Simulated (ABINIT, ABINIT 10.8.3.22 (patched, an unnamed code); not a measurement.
**Converging GW for TlBr (Pm-3m) in ABINIT**

Wanted: a converged G0W0 gap of TlBr (Pm-3m), or an estimate of the limit.

Calculated with ABINIT 10.8.3.22 (patched build); PBE and many-body steps on it, plane waves.

This is a report of a sequence of runs, with most program output left out.

## (1) The starting structure

The structure is cubic, space group Pm-3m (No. 221). Conventional cell: a = 3.980 Å, b = 3.980 Å, c = 3.980 Å, α = 90.00°, β = 90.00°, γ = 90.00°. Tl has 8 Br at 3.45 Å nearest. Br has 8 Tl at 3.45 Å nearest. Farther neighbours and most contacts between anions are not listed.

The cell and positions come from the Crystallography Open Database and are kept as given unless a step says otherwise. Spin-orbit coupling is left out unless a step names it.

## (2) Empty states on the mesh, 2×2×2 mesh, 122 bands

This step: ABINIT 10.8.3.22 (patched build); DFT, PBE, plane waves, norm-conserving pseudopotentials.

The sums over transitions need many empty states on a uniform mesh; this step solves for them.

Contents of run.abi:

```
acell 3*1.0 Angstrom
rprim 
  3.980000000000 0.000000000000 0.000000000000
  0.000000000000 3.980000000000 0.000000000000
  0.000000000000 0.000000000000 3.980000000000
ntypat 2
znucl 81 35
natom 2
typat 1 2
xred 
  0.000000000000 0.000000000000 0.000000000000
  0.500000000000 0.500000000000 0.500000000000
pp_dirpath "pseudos"
pseudos "Tl.upf, Br.upf"
ecut 27
ngkpt 2 2 2
nshiftk 1
shiftk 0 0 0
kptopt 1
chksymbreak 0
iscf -2
irdden 1
istwfk *1
nband 122
nbdbuf 10
tolwfr 1e-09
nstep 60
prtvol 0
indata_prefix "in"
outdata_prefix "out"
tmpdata_prefix "tmp"
```

Launch:

```bash
$ abinit run.abi > log
```

It took 39 s on 1 MPI rank of Arm Neoverse V2, shared host; peak memory 0.08 GiB.

Numbers from this step:

| Quantity | Value |
| --- | --- |
| gap | 1.863 eV |
| k of the valence top | 0.5, 0, 0 |
| k of the conduction bottom | 0.5, 0, 0 |
| least direct gap | 1.863 eV |
| k points computed | 4 |
| lowest point of the top converged band, above the valence top | 72.5347 eV |

On this mesh the gap is 1.863 eV.

The density comes from a self-consistent run that is not shown.

## (3) Screening, 2×2×2 mesh, 22 bands, screening to 62.6 eV

The RPA dielectric matrix is built and inverted for each q.

This step: RPA screening on PBE, plane waves, norm-conserving pseudopotentials.

Edit run.abi of step 2 so:

```diff
@@ -20,10 +20,11 @@
 chksymbreak 0
-iscf -2
-irdden 1
 istwfk *1
-nband 122
-nbdbuf 10
-tolwfr 1e-09
-nstep 60
-prtvol 0
+occopt 1
+irdwfk 1
+optdriver 3
+nband 22
+ecuteps 2.3
+inclvkb 2
+awtr 1
+symchi 1
 indata_prefix "in"
```

Launch:

```bash
$ abinit run.abi > log
```

The job ended after 2.4 s (1 MPI rank; peak memory 0.1 GiB).

This step gave:

| Property | Result |
| --- | --- |
| ε∞ with local fields, on this mesh, along the program's q direction | 15.92 |
| the same without local fields | 18.01 |
| plasma frequency | 20.91 eV |
| plane waves in the screening matrix | 81 |

Local fields lower ε∞ by 12 %. On a Γ-centred mesh this coarse the value itself is usually too large, while a short band sum pulls it down.

## (4) 22 bands, 62.6 eV

The self-energy is evaluated for the states that the input lists, and the levels follow from it, in one-shot runs by the linearised quasiparticle equation.

This step: G0W0 on PBE, plane waves, norm-conserving pseudopotentials.

Edit run.abi of step 3 so:

```diff
@@ -23,8 +23,17 @@
 irdwfk 1
-optdriver 3
+optdriver 4
 nband 22
+gwcalctyp 0
+ecutsigx 27
+symsigma 1
+nkptgw 2
+kptgw 
+  0.5000000000 0.0000000000 0.0000000000
+  0.0000000000 0.0000000000 0.0000000000
+bdgw 
+  8 13
+  8 12
 ecuteps 2.3
-inclvkb 2
-awtr 1
-symchi 1
+irdscr 1
+ppmodel 1
 indata_prefix "in"
```

Launch:

```bash
$ abinit run.abi > log
```

It took 2.5 s on 1 MPI rank; peak memory 0.11 GiB.

This step gave:

```yaml
g0w0_gap_on_the_points_computed: 2.218 eV
starting_gap_on_the_mesh: 1.863 eV
k_of_the_valence_top: 0.5, 0, 0
k_of_the_conduction_bottom: 0.5, 0, 0
z_at_the_valence_top: 0.793
z_at_the_conduction_bottom: 0.818
least_direct_g0w0_gap_on_the_computed_points: 2.218 eV
```

The gap on the mesh goes from 1.86 eV to 2.22 eV, a correction of +0.35 eV.

## (5) Screening, 2×2×2 mesh, 51 bands, screening to 114.3 eV

This step: RPA screening on PBE, plane waves, norm-conserving pseudopotentials.

Edit run.abi of step 4 so:

```diff
@@ -23,17 +23,8 @@
 irdwfk 1
-optdriver 4
-nband 22
-gwcalctyp 0
-ecutsigx 27
-symsigma 1
-nkptgw 2
-kptgw 
-  0.5000000000 0.0000000000 0.0000000000
-  0.0000000000 0.0000000000 0.0000000000
-bdgw 
-  8 13
-  8 12
-ecuteps 2.3
-irdscr 1
-ppmodel 1
+optdriver 3
+nband 51
+ecuteps 4.2
+inclvkb 2
+awtr 1
+symchi 1
 indata_prefix "in"
```

Launch:

```bash
$ abinit run.abi > log
```

Wall time 4.7 s (1 MPI rank); peak memory 0.12 GiB.

Numbers from this step:

- ε∞ with local fields, on this mesh, along the program's q direction: 15.96
- the same without local fields: 18.17
- plasma frequency: 20.91 eV
- plane waves in the screening matrix: 179

## (6) 51 bands, 114.3 eV

This step: G0W0 on PBE, plane waves, norm-conserving pseudopotentials.

Edit run.abi of step 5 so:

```diff
@@ -23,8 +23,17 @@
 irdwfk 1
-optdriver 3
+optdriver 4
 nband 51
+gwcalctyp 0
+ecutsigx 27
+symsigma 1
+nkptgw 2
+kptgw 
+  0.5000000000 0.0000000000 0.0000000000
+  0.0000000000 0.0000000000 0.0000000000
+bdgw 
+  8 13
+  8 12
 ecuteps 4.2
-inclvkb 2
-awtr 1
-symchi 1
+irdscr 1
+ppmodel 1
 indata_prefix "in"
```

Launch:

```bash
$ abinit run.abi > log
```

Run time: 5.7 s. Hardware: 1 MPI rank; peak memory 0.14 GiB.

Numbers from this step:

```yaml
g0w0_gap_on_the_points_computed: 2.330 eV
starting_gap_on_the_mesh: 1.863 eV
k_of_the_valence_top: 0.5, 0, 0
k_of_the_conduction_bottom: 0.5, 0, 0
z_at_the_valence_top: 0.793
z_at_the_conduction_bottom: 0.815
least_direct_g0w0_gap_on_the_computed_points: 2.330 eV
```

Against G0W0 in ABINIT (2×2×2 mesh, 22 bands, screening to 62.6 eV, Godby-Needs plasmon pole), the gap moves by +0.112 eV.

## (7) Screening, 2×2×2 mesh, 112 bands, screening to 176.9 eV

This step: RPA screening on PBE, plane waves, norm-conserving pseudopotentials.

Edit run.abi of step 6 so:

```diff
@@ -23,17 +23,8 @@
 irdwfk 1
-optdriver 4
-nband 51
-gwcalctyp 0
-ecutsigx 27
-symsigma 1
-nkptgw 2
-kptgw 
-  0.5000000000 0.0000000000 0.0000000000
-  0.0000000000 0.0000000000 0.0000000000
-bdgw 
-  8 13
-  8 12
-ecuteps 4.2
-irdscr 1
-ppmodel 1
+optdriver 3
+nband 112
+ecuteps 6.5
+inclvkb 2
+awtr 1
+symchi 1
 indata_prefix "in"
```

Launch:

```bash
$ abinit run.abi > log
```

Wall time 13 s (1 MPI rank); peak memory 0.22 GiB.

Numbers from this step:

```
ε∞ with local fields, on this mesh, along the program's q direction : 16.02
the same without local fields                                       : 18.20
plasma frequency                                                    : 20.91 eV
plane waves in the screening matrix                                 : 341
```

## (8) 112 bands, 176.9 eV

This step: G0W0 on PBE, plane waves, norm-conserving pseudopotentials.

Edit run.abi of step 7 so:

```diff
@@ -23,8 +23,17 @@
 irdwfk 1
-optdriver 3
+optdriver 4
 nband 112
+gwcalctyp 0
+ecutsigx 27
+symsigma 1
+nkptgw 2
+kptgw 
+  0.5000000000 0.0000000000 0.0000000000
+  0.0000000000 0.0000000000 0.0000000000
+bdgw 
+  8 13
+  8 12
 ecuteps 6.5
-inclvkb 2
-awtr 1
-symchi 1
+irdscr 1
+ppmodel 1
 indata_prefix "in"
```

Launch:

```bash
$ abinit run.abi > log
```

Elapsed: 30 s, on 1 MPI rank; peak memory 0.25 GiB.

This step gave:

```
G0W0 gap on the points computed              : 2.496 eV
starting gap on the mesh                     : 1.863 eV
k of the valence top                         : 0.5, 0, 0
k of the conduction bottom                   : 0.5, 0, 0
least direct G0W0 gap on the computed points : 2.496 eV
```

Against G0W0 in ABINIT (2×2×2 mesh, 51 bands, screening to 114.3 eV, Godby-Needs plasmon pole), the gap moves by +0.166 eV.

## (9) The runs together

Times are wall times on 1 MPI rank of Arm Neoverse V2, shared host, good to a factor of about two. A run's time includes the screening step that it read.

| run | mesh | bands | screening cutoff (eV) | DFT gap (eV) | gap on the mesh (eV) | direct (eV) | ε∞ used | time |
| --- | --- | --- | --- | --- | --- | --- | --- | --- |
| 22 bands, 62.6 eV | 2×2×2 | 22 | 62.6 | 1.863 | 2.218 | 2.218 | 15.92 | 4.8 s |
| 51 bands, 114.3 eV | 2×2×2 | 51 | 114.3 | 1.863 | 2.330 | 2.330 | 15.96 | 10 s |
| 112 bands, 176.9 eV | 2×2×2 | 112 | 176.9 | 1.863 | 2.496 | 2.496 | 16.02 | 43 s |

## (10) Summary of results

```json
{
 "22 bands, 62.6 eV": "2.218 eV",
 "51 bands, 114.3 eV": "2.330 eV",
 "112 bands, 176.9 eV": "2.496 eV",
 "known limits": "not at the basis limit; exchange with frozen shells missing; no spin-orbit coupling; coarse k mesh"
}
```

In words: From the first rung to the last the gap moves by +0.28 eV for 9.0 times the time. The steps are not yet shrinking, so no limit is drawn. In the G0W0 runs levels were corrected at 2 k points alone, so a gap called «on the mesh» is the least over those, and an edge elsewhere would be missed. The 2×2×2 mesh is coarse for this cell, which bears on the long-range parts of exchange and screening. Where an edge is built on 6p states of lead, bismuth or thallium, scalar-relativistic gaps usually stand too wide, by a few tenths to over one eV. The norm-conserving file of at least one element keeps a d shell over frozen s and p shells of the same row. Exchange with those shells is missing from the self-energy, an error of 0.3 to 0.9 eV in cases checked, whose sign depends on which edge lies on those atoms. The many-body steps are scalar-relativistic: spin-orbit coupling is not in them.

[Paths, hosts, dates, memory and timing lines, banners, echoed tables and standing remarks are left out of the program output.]

[Logs are printed without paths, hosts, clocks, repeated set-up lines and the standing remarks that a program may print on its own settings, such as how far it seeks lower states.]

[Runs of the session that timed out or met a known fault of the program may be left out.]

[Hosts, paths, dates, database ids (printed as entryN), source tags and the programs' standing remarks are cut or masked in the printed files.]

[G0W0 gaps are taken among the corrected bands and points alone; a level outside them can change the order at an edge.]

[Where the unnamed code stands beside ABINIT at settings called matched, ABINIT's density can come from a denser mesh and the files from another edition; pairs whose starting gaps differed by over 0.03 eV were left out, so agreement reads better than it is.]
